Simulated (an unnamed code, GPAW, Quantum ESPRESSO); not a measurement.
# Bands by layer and vacuum level of monolayer BiTeBr, part 3 of 9

Aim: the bands that angle-resolved photoemission would see on monolayer BiTeBr, and the vacuum level.

unnamed code, Quantum ESPRESSO 7.5 and GPAW 26.7.0; DFT, PBEsol, plane-wave PAW, default files, scalar-relativistic (the session's first sound run).

So far, gap on the k-mesh (eV): step 3 (relaxation) 1.78.

**4. Layer-resolved bands, DOS and potential (continued)**

From the valence-band maximum. The planar mean, electrostatic potential by z:

| z (Å) | planar mean, electrostatic potential (eV) |
| --- | --- |
| 0.0 | 6.03 |
| 0.5 | 6.22 |
| 1.0 | 6.39 |
| 1.5 | 6.39 |
| 2.0 | 6.39 |
| 2.5 | 6.39 |
| 3.0 | 6.39 |
| 3.5 | 6.39 |
| 4.0 | 6.39 |
| 4.5 | 6.39 |
| 5.0 | 6.38 |
| 5.5 | 6.33 |
| 6.0 | 6.09 |
| 6.5 | 4.93 |
| 7.0 | -0.769 |
| 7.5 | -5.49 |
| 8.0 | -2.90 |
| 8.5 | -1.12 |
| 9.0 | -8.67 |
| 9.5 | -10.8 |
| 10.0 | -4.53 |
| 10.5 | -2.24 |
| 11.0 | 1.77 |
| 11.5 | 0.552 |
| 12.0 | 1.77 |
| 12.5 | 4.75 |
| 13.0 | 5.45 |
| 13.5 | 5.62 |
| 14.0 | 5.66 |
| 14.5 | 5.67 |
| 15.0 | 5.68 |
| 15.5 | 5.68 |
| 16.0 | 5.68 |
| 16.5 | 5.68 |
| 17.0 | 5.68 |
| 17.5 | 5.68 |
| 18.0 | 5.80 |

The intensity has structure finer than the step of the table below, so its rows give means over 2 eV, whole bins alone (the curve runs from -24.1 to 1.38 eV). Peaks (eV: height): Br K-beta valence -1.8: 100.0; Br K-beta valence, E along x -1.9: 99.9; Br K-beta valence, E along y -1.9: 99.9; Br K-beta valence, E along z -1.8: 100; Br L3-N1 -13.9: 99.9.

Shapes are the site's partial DOS without matrix elements, which overweights lines from ligand s bands. The intensity by emission energy less the core level's binding energy, zero at the valence-band maximum; means over each step; values in % of the unpolarised maximum:

| emission energy less the core level's binding energy (eV) | Br K-beta valence | Br K-beta valence, E along x | Br K-beta valence, E along y | Br K-beta valence, E along z | Br L3-N1 |
| --- | --- | --- | --- | --- | --- |
| -22 | 0.720 | 0.716 | 0.716 | 0.727 | 2.06 |
| -20 | 0.867 | 0.863 | 0.863 | 0.876 | 3.51 |
| -18 | 1.10 | 1.09 | 1.09 | 1.12 | 7.70 |
| -16 | 1.49 | 1.47 | 1.47 | 1.54 | 27.2 |
| -14 | 2.17 | 2.12 | 2.12 | 2.26 | 82.8 |
| -12 | 3.37 | 3.35 | 3.35 | 3.40 | 31.7 |
| -10 | 5.32 | 5.38 | 5.38 | 5.19 | 10.7 |
| -8 | 8.47 | 8.38 | 8.38 | 8.64 | 5.51 |
| -6 | 18.0 | 18.0 | 18.0 | 18.0 | 2.72 |
| -4 | 54.7 | 54.6 | 54.6 | 55.0 | 3.28 |
| -2 | 95.7 | 95.4 | 95.4 | 96.2 | 2.85 |
| 0 | 60.0 | 60.7 | 60.7 | 58.7 | 1.31 |

Sums over each group's atoms; left-over states aren't shared out by site. Site centres, by row:

| group | element | shell | occupied states | centre of occupied part (eV) | centre up to the window's top (eV) |
| --- | --- | --- | --- | --- | --- |
| layer 1 | Te | 5s | 1.882 | -9.301 | -8.616 |
| layer 1 | Te | 5p | 4.269 | -1.684 | -0.2809 |
| layer 2 | Bi | 6s | 1.981 | -9.113 | -9.038 |
| layer 2 | Bi | 6p | 2.478 | -3.773 | 0.2419 |
| layer 2 | Bi | 5d | 9.999 | -22.21 | -22.21 |
| layer 3 | Br | 4s | 1.936 | -13.48 | -12.99 |
| layer 3 | Br | 4p | 5.341 | -2.083 | -1.527 |

The broadened DOS, unweighted empty DOS by E, zero at the valence-band maximum; read off at these points:

| E (eV) | broadened DOS, unweighted empty DOS (states/eV/cell) |
| --- | --- |
| -0.97 | 0 |
| -0.67 | 0 |
| -0.47 | 0 |
| -0.17 | 0 |
| 0.03 | 0 |
| 0.33 | 0 |
| 0.63 | 0 |
| 0.83 | 2.2e-5 |
| 1.13 | 0.00194 |
| 1.33 | 0.0152 |
| 1.63 | 0.0942 |
| 1.83 | 0.209 |
| 2.13 | 0.732 |
| 2.43 | 1.42 |
| 2.63 | 1.86 |
| 2.93 | 3.34 |
| 3.13 | 4.04 |
| 3.23 | 4.08 |
| 3.43 | 4.01 |
| 3.73 | 3.82 |
| 3.93 | 2.72 |
| 4.23 | 0.702 |
| 4.43 | 0.167 |
| 4.73 | 0.0462 |
| 4.93 | 0.187 |
| 5.23 | 0.806 |
| 5.53 | 1.89 |
| 5.73 | 2.50 |
| 5.83 | 2.56 |
| 6.03 | 2.18 |
| 6.23 | 1.93 |
| 6.53 | 2.44 |

Recipe: projected DOS times atomic cross section and asymmetry factor (linear light, 0° from the polarisation), occupied states only, Fermi edge at 77 K, a Lorentzian width of 0.1 eV growing by 0.08 eV per eV of binding energy, and a resolution of 0.35 eV. Each atom is damped by exp[−depth/(λ cos θ)], θ = 0° from the normal, λ from the universal curve. Curves are cut 10 eV under the photon energy, above any shell that the free atom's threshold puts out of reach, or at the lower edge of the window: 11.2 eV at 21.2 eV, 24.1 eV at 40.8 eV, 24.1 eV at 1253.6 eV, 24.1 eV at 1486.7 eV and 24.1 eV at 9251.7 eV. Matrix elements of the solid and inelastic losses aren't modelled, nor non-dipole terms, which matter above 3 keV.

Share of each shell in the spectrum's area (%), by photon energy:

| shell | 21.2 eV | 40.8 eV | 1253.6 eV | 1486.7 eV | 9251.7 eV |
| --- | --- | --- | --- | --- | --- |
| Te 5s | 0.1 | 1.1 | 4.2 | 4.1 | 8.3 |
| Te 5p | 28.9 | 6.3 | 6.6 | 6.3 | 5.9 |
| Bi 6s | 2.2 | 0.0 | 2.4 | 2.5 | 7.7 |
| Bi 6p | 13.5 | 4.3 | 1.8 | 1.8 | 4.9 |
| Bi 5d | 0.0 | 82.4 | 69.7 | 71.1 | 60.2 |
| Br 4s | 0.0 | 0.7 | 5.4 | 5.3 | 9.1 |
| Br 4p | 55.4 | 5.2 | 9.8 | 8.9 | 3.9 |

Cross sections used, in Mb an electron:

| shell | 21.2 eV | 40.8 eV | 1253.6 eV | 1486.7 eV | 9251.7 eV |
| --- | --- | --- | --- | --- | --- |
| Te 5s | 0.034 | 0.053 | 0.0011 | 8.4e-4 | 2.5e-5 |
| Te 5p | 1.4 | 0.15 | 8.5e-4 | 6.2e-4 | 9.8e-6 |
| Bi 6s | 0.44 | 0.037 | 7.2e-4 | 5.5e-4 | 2.3e-5 |
| Bi 6p | 1.4 | 0.22 | 4.7e-4 | 3.6e-4 | 1.3e-5 |
| Bi 5d | - | 2.4 | 0.0054 | 0.0041 | 4.9e-5 |
| Br 4s | - | 0.062 | 0.0017 | 0.0013 | 2.9e-5 |
| Br 4p | 3.2 | 0.20 | 0.0013 | 8.7e-4 | 6.5e-6 |

Regions along c: top from 10.6 to 15.1 Å, middle from 8.7 to 9.9 Å, bottom from 3.5 to 8.0 Å.

States with weight above 0.08 nearest the zero at K of the zone, within the window kept, -4.0 to 4.1 eV (levels that the program groups as degenerate share a row):

| E (eV) | weight, total | weight, top | weight, middle | weight, bottom |
| --- | --- | --- | --- | --- |
| -3.64 | 1.00 | 0.21 | 0.30 | 0.18 |
| -3.33 | 1.00 | 0.13 | 0.21 | 0.41 |
| -3.25 | 1.00 | 0.22 | 0.06 | 0.39 |
| -1.44 | 1.00 | 0.34 | 0.05 | 0.33 |
| -1.08 | 1.00 | 0.34 | 0.15 | 0.31 |
| -0.49 | 1.00 | 0.40 | 0.09 | 0.37 |
| 2.94 | 1.00 | 0.35 | 0.35 | 0.14 |
| 3.83 | 1.00 | 0.26 | 0.34 | 0.16 |
| 4.14 | 1.00 | 0.35 | 0.10 | 0.19 |

States with weight above 0.08 nearest the zero at Γ of the zone, within the window kept, -4.0 to 4.1 eV (levels that the program groups as degenerate share a row):

| E (eV) | weight, total | weight, top | weight, middle | weight, bottom |
| --- | --- | --- | --- | --- |
| -1.87 | 1.00 | 0.12 | 0.09 | 0.47 |
| -1.57 | 2.00 | 0.02 | 0.15 | 1.37 |
| -0.41 | 1.00 | 0.40 | 0.16 | 0.11 |
| -0.09 | 2.00 | 1.02 | 0.33 | 0.10 |
| 1.77 | 1.00 | 0.21 | 0.16 | 0.16 |
| 2.73 | 2.00 | 0.53 | 0.78 | 0.17 |

States with weight above 0.08 nearest the zero at M of the zone, within the window kept, -4.0 to 4.1 eV (levels that the program groups as degenerate share a row):

| E (eV) | weight, total | weight, top | weight, middle | weight, bottom |
| --- | --- | --- | --- | --- |
| -4.04 | 1.00 | 0.22 | 0.19 | 0.29 |
| -2.70 | 1.00 | 0.17 | 0.18 | 0.37 |
| -2.49 | 1.00 | 0.10 | 0.19 | 0.43 |
| -1.36 | 1.00 | 0.36 | 0.07 | 0.39 |
| -0.85 | 1.00 | 0.35 | 0.17 | 0.20 |
| -0.77 | 1.00 | 0.40 | 0.08 | 0.29 |
| 2.61 | 1.00 | 0.28 | 0.16 | 0.15 |
| 3.57 | 1.00 | 0.36 | 0.23 | 0.18 |
| 3.61 | 1.00 | 0.34 | 0.40 | 0.12 |

The largest force component on a free atom is 0.046 eV/Å, a little over the usual target of 0.03 eV/Å.

**5. With spin–orbit coupling**

This step: DFT, PBEsol, plane-wave PAW, default files, with spin-orbit coupling (unnamed code).

Spin–orbit coupling splits and shifts levels of heavy atoms, so the bands are solved again with spinors.

input.yaml

```yaml
crystal:
  lattice:
    - [4.1995041319, -3.0e-10, 0.0]
    - [-2.0997520657, 3.6368772616, 0.0]
    - [0.0, 0.0, 18.5945854769]
  atoms:
    - { symbol: Te, position: [0.3333333333, 0.6666666667, 0.5973546848] }
    - { symbol: Bi, position: [0.0, 0.0, 0.5020433709] }
    - { symbol: Br, position: [0.6666666667, 0.3333333333, 0.4039782373] }
kpoints:
  mp_grid: { grid: [6, 6, 1] }
  band_path:
    path:
      - [0.3333333333333, 0.3333333333333, 0.0]
      - [0.0, 0.0, 0.0]
      - [0.5, 0.0, 0.0]
      - [0.3333333333333, 0.3333333333333, 0.0]
    npoints: 20
scf:
  occupations: { method: fermi_dirac, width: 0.02 }
  n_extra_bands: 16
hamiltonian:
  xc: pbesol
  pseudopotentials: { kind: paw_fr }
output:
  forces: true
  write_potential: true
  volumetric_format: []
  fatbands: true
efield:
  axis: 3
  dipole_correction: true
magnetization:
  noncollinear: true
  spin_orbit: true
```

Launch:

```console
dft run input.yaml --threads 8 --pin off --max-ram 14336MiB --backend cpu --events-out ev --progress --plain --runs-dir out
```

Numbers of over 12 decimals in the logs are rounded to 6 here.

The program printed:

```text
[...]
non-collinear run that drives no moment, with spin-orbit: no starting moment large enough to seed its density (crystal.atoms[].spin), no starting occupations that ask for one, no magnetisation constraint and no magnetic field, so the semilocal B_xc is pinned to zero
Crystal: 3 atoms, lattice volume = 283.997 Å³
Basis set: ecut = 420 eV, 5469 PW (Γ), exchange–correlation on 60×60×250 points (8 copies of the dense FFT grid, shifted against one another)
Bands: 54, of which v1, the nominal top of the filled ones, is band 38 counted from 1 (37 counted from 0)
Symmetry: 6 space group operations + 6 with time reversal
[...]
k-points: 7 of 36 (time reversal used)
Projection manifold: j_resolved (fully-relativistic pseudo-atomic orbitals)
[...]
SCF iter   1: F=—  HF=-21925.236837 eV  |F-HF|=—  |Δ(HF+E_count)|=         —  Δρ=1.16e-2  dr2=9.09e-1  dr2_m=0.00e0 (ungated)  ethr=2.48e-3  |M|=0.00e0 ∫|m|=0.00e0 μB  |m|>n=0.0e0 m-floor=0.0e0 τ_xc=0.0e0  β_m=0.30  p=-0.000 e·Å  D=-4.10e-7 V/Å  ΔV_dip=0.00 eV  dr2_dipole=5.20e-2  V_vac-E_F(+/−)=5.38/5.38 eV  ⟨swp⟩=4.7  Hψ=2887  notcnv=0
[...]
spin=Noncollinear: Resta preconditioning applied to the charge; magnetization (m_x, m_y, m_z) channels mix plain (no charge-response kernel on spin).
SCF iter   2: F=—  HF=-21925.038425 eV  |F-HF|=—  |Δ(HF+E_count)|=   1.98e-1  Δρ=6.72e-3  dr2=2.29e-1  dr2_m=0.00e0 (ungated)  ethr=2.39e-3  |M|=0.00e0 ∫|m|=0.00e0 μB  |m|>n=0.0e0 m-floor=0.0e0 τ_xc=0.0e0  β_m=0.37  p=0.069 e·Å  D=4.40e-2 V/Å  ΔV_dip=-0.82 eV  dr2_dipole=9.76e-3  V_vac-E_F(+/−)=5.22/6.04 eV  ⟨swp⟩=3.9  Hψ=633  notcnv=0  defer=8
[...]
SCF iter   9: F=-21925.001589 eV  HF=-21925.001589 eV  |F-HF|=2.82e-8  |Δ(HF+E_count)|=   5.04e-7  Δρ=1.99e-6  dr2=3.77e-8  dr2_m=0.00e0 (ungated)  ethr=2.63e-10  |M|=0.00e0 ∫|m|=0.00e0 μB  |m|>n=0.0e0 m-floor=0.0e0 τ_xc=0.0e0  p=0.073 e·Å  D=4.63e-2 V/Å  ΔV_dip=-0.86 eV  dr2_dipole=5.44e-9  V_vac-E_F(+/−)=4.95/5.81 eV  ⟨swp⟩=22.6  Hψ=3686  notcnv=0
SCF 1 converged in 9 iterations: F = -21925.001589 eV  dr2 = 3.77e-8
[...]
SCF converged after 9 iterations
Magnetization: |M| = 0.0000 μB,  M = (+0.0000, +0.0000, +0.0000) μB
Absolute magnetization: 0.0000 μB (∫|m|)
  site 0: m = (+0.0000, +0.0000, +0.0000) μB, |m| = 0.0000 μB  (R = 1.24 Å)
  site 1: m = (+0.0000, +0.0000, +0.0000) μB, |m| = 0.0000 μB  (R = 1.24 Å)
  site 2: m = (+0.0000, +0.0000, +0.0000) μB, |m| = 0.0000 μB  (R = 1.25 Å)
Free energy (F): -21925.001589 eV
[...]
Internal energy: -21925.001589 eV  (E = F + TS)
E sigma→0 (E₀):  -21925.001589 eV
Fermi energy:    -1.021690 eV
Dipole field:    D = 0.046169 V/Å  (p = 0.072461 e·Å, saw-weighted, corrected)
Work function:   Φ+ = 4.9556 eV   Φ− = 5.8141 eV
[...]
--- Forces (eV/Å), atoms counted from 1 ---
  atom   1  Te     0.00000000    -0.00000000     0.12873668
  atom   2  Bi    -0.00000000     0.00000000    -0.02557506
  atom   3  Br     0.00000000     0.00000000    -0.10314766
  max |Σ_I F_I| component: 1.40e-5 eV/Å
--- Band table (eV; the first three rows and the last of 7) ---
  k-point 0: bands = [... 34 lower, -1.7662, -1.7662, -1.4515, -1.4515, -0.5920, -0.5920, 0.9519, 0.9519, ... 12 higher]
  k-point 1: bands = [... 34 lower, -2.2381, -2.0820, -1.6001, -1.5880, -0.0752, 0.1635, 1.3130, 1.6280, ... 12 higher]
  k-point 2: bands = [... 34 lower, -2.5623, -2.4656, -2.0970, -2.0956, 0.2622, 0.6136, 1.6056, 1.9347, ... 12 higher]
  k-point 6: bands = [... 34 lower, -2.8463, -2.7864, -2.2076, -2.1244, 0.6360, 1.3728, 1.5541, 2.4881, ... 12 higher]
```

Run time: 53 s. Hardware: 8 threads of Arm Neoverse V1, shared host; peak memory 2.2 GiB; 7 min of CPU time.

This step gave:

- free energy: -21925.0016 eV
- Fermi energy: -1.022 eV
- gap on the k-mesh: 0.8595 eV
- gap on the path: 0.8545 eV
- least direct gap on the path: 0.8595 eV
- valence top on path: 0 eV
- ionisation potential, upper face: 5.385 eV
- upper vacuum level less the lowest empty level (Kohn–Sham affinity): 4.525 eV
- ionisation potential, lower face: 6.245 eV

Electronic bands along the path, in eV, zero at the valence-band maximum; v1 is the highest filled band, c1 the lowest empty one:

| point | v4 | v3 | v2 | v1 | c1 | c2 | c3 | c4 |
| --- | --- | --- | --- | --- | --- | --- | --- | --- |
| K | -1.40 | -1.33 | -0.76 | -0.67 | 2.09 | 2.82 | 3.01 | 3.94 |
| halfway | -1.22 | -1.15 | -0.36 | -0.24 | 1.87 | 2.14 | 3.15 | 3.19 |
| Γ | -0.32 | -0.32 | 0.00 | 0.00 | 0.86 | 0.86 | 2.40 | 2.40 |
| halfway | -0.93 | -0.83 | -0.38 | -0.38 | 1.53 | 1.93 | 2.92 | 3.29 |
| M | -1.20 | -1.20 | -0.82 | -0.82 | 1.97 | 1.97 | 3.25 | 3.25 |
| halfway | -1.45 | -1.26 | -0.82 | -0.64 | 2.13 | 2.51 | 3.22 | 3.56 |
| K | -1.40 | -1.33 | -0.76 | -0.67 | 2.09 | 2.82 | 3.01 | 3.94 |

The two runs compared:

| quantity | this run | base run | difference |
| --- | --- | --- | --- |
| ionisation potential, upper face (eV) | 5.3847 | 5.6767 | -0.292 |
| upper vacuum level less the lowest empty level (Kohn–Sham affinity) (eV) | 4.5252 | 3.9497 | 0.575 |
| gap on the path (eV) | 0.8545 | 1.7270 | -0.872 |
| gap on the k-mesh (eV) | 0.85949 | 1.7755 | -0.916 |

The two runs differ clearly in the gap on the k-mesh: 0.859 eV against 1.78 eV.

(Part 3 of 9 ends here.)

[Logs are printed without paths, hosts, clocks, repeated set-up lines and the standing remarks that a program may print on its own settings, such as how far it seeks lower states.]

[Hosts, paths, dates, database ids (printed as entryN), source tags and the programs' standing remarks are cut or masked in the printed files.]

[Maps of the electrostatic potential energy from the unnamed code leave out the sawtooth potential of an applied field or a dipole correction, so their vacuum need not be flat; work functions include it.]
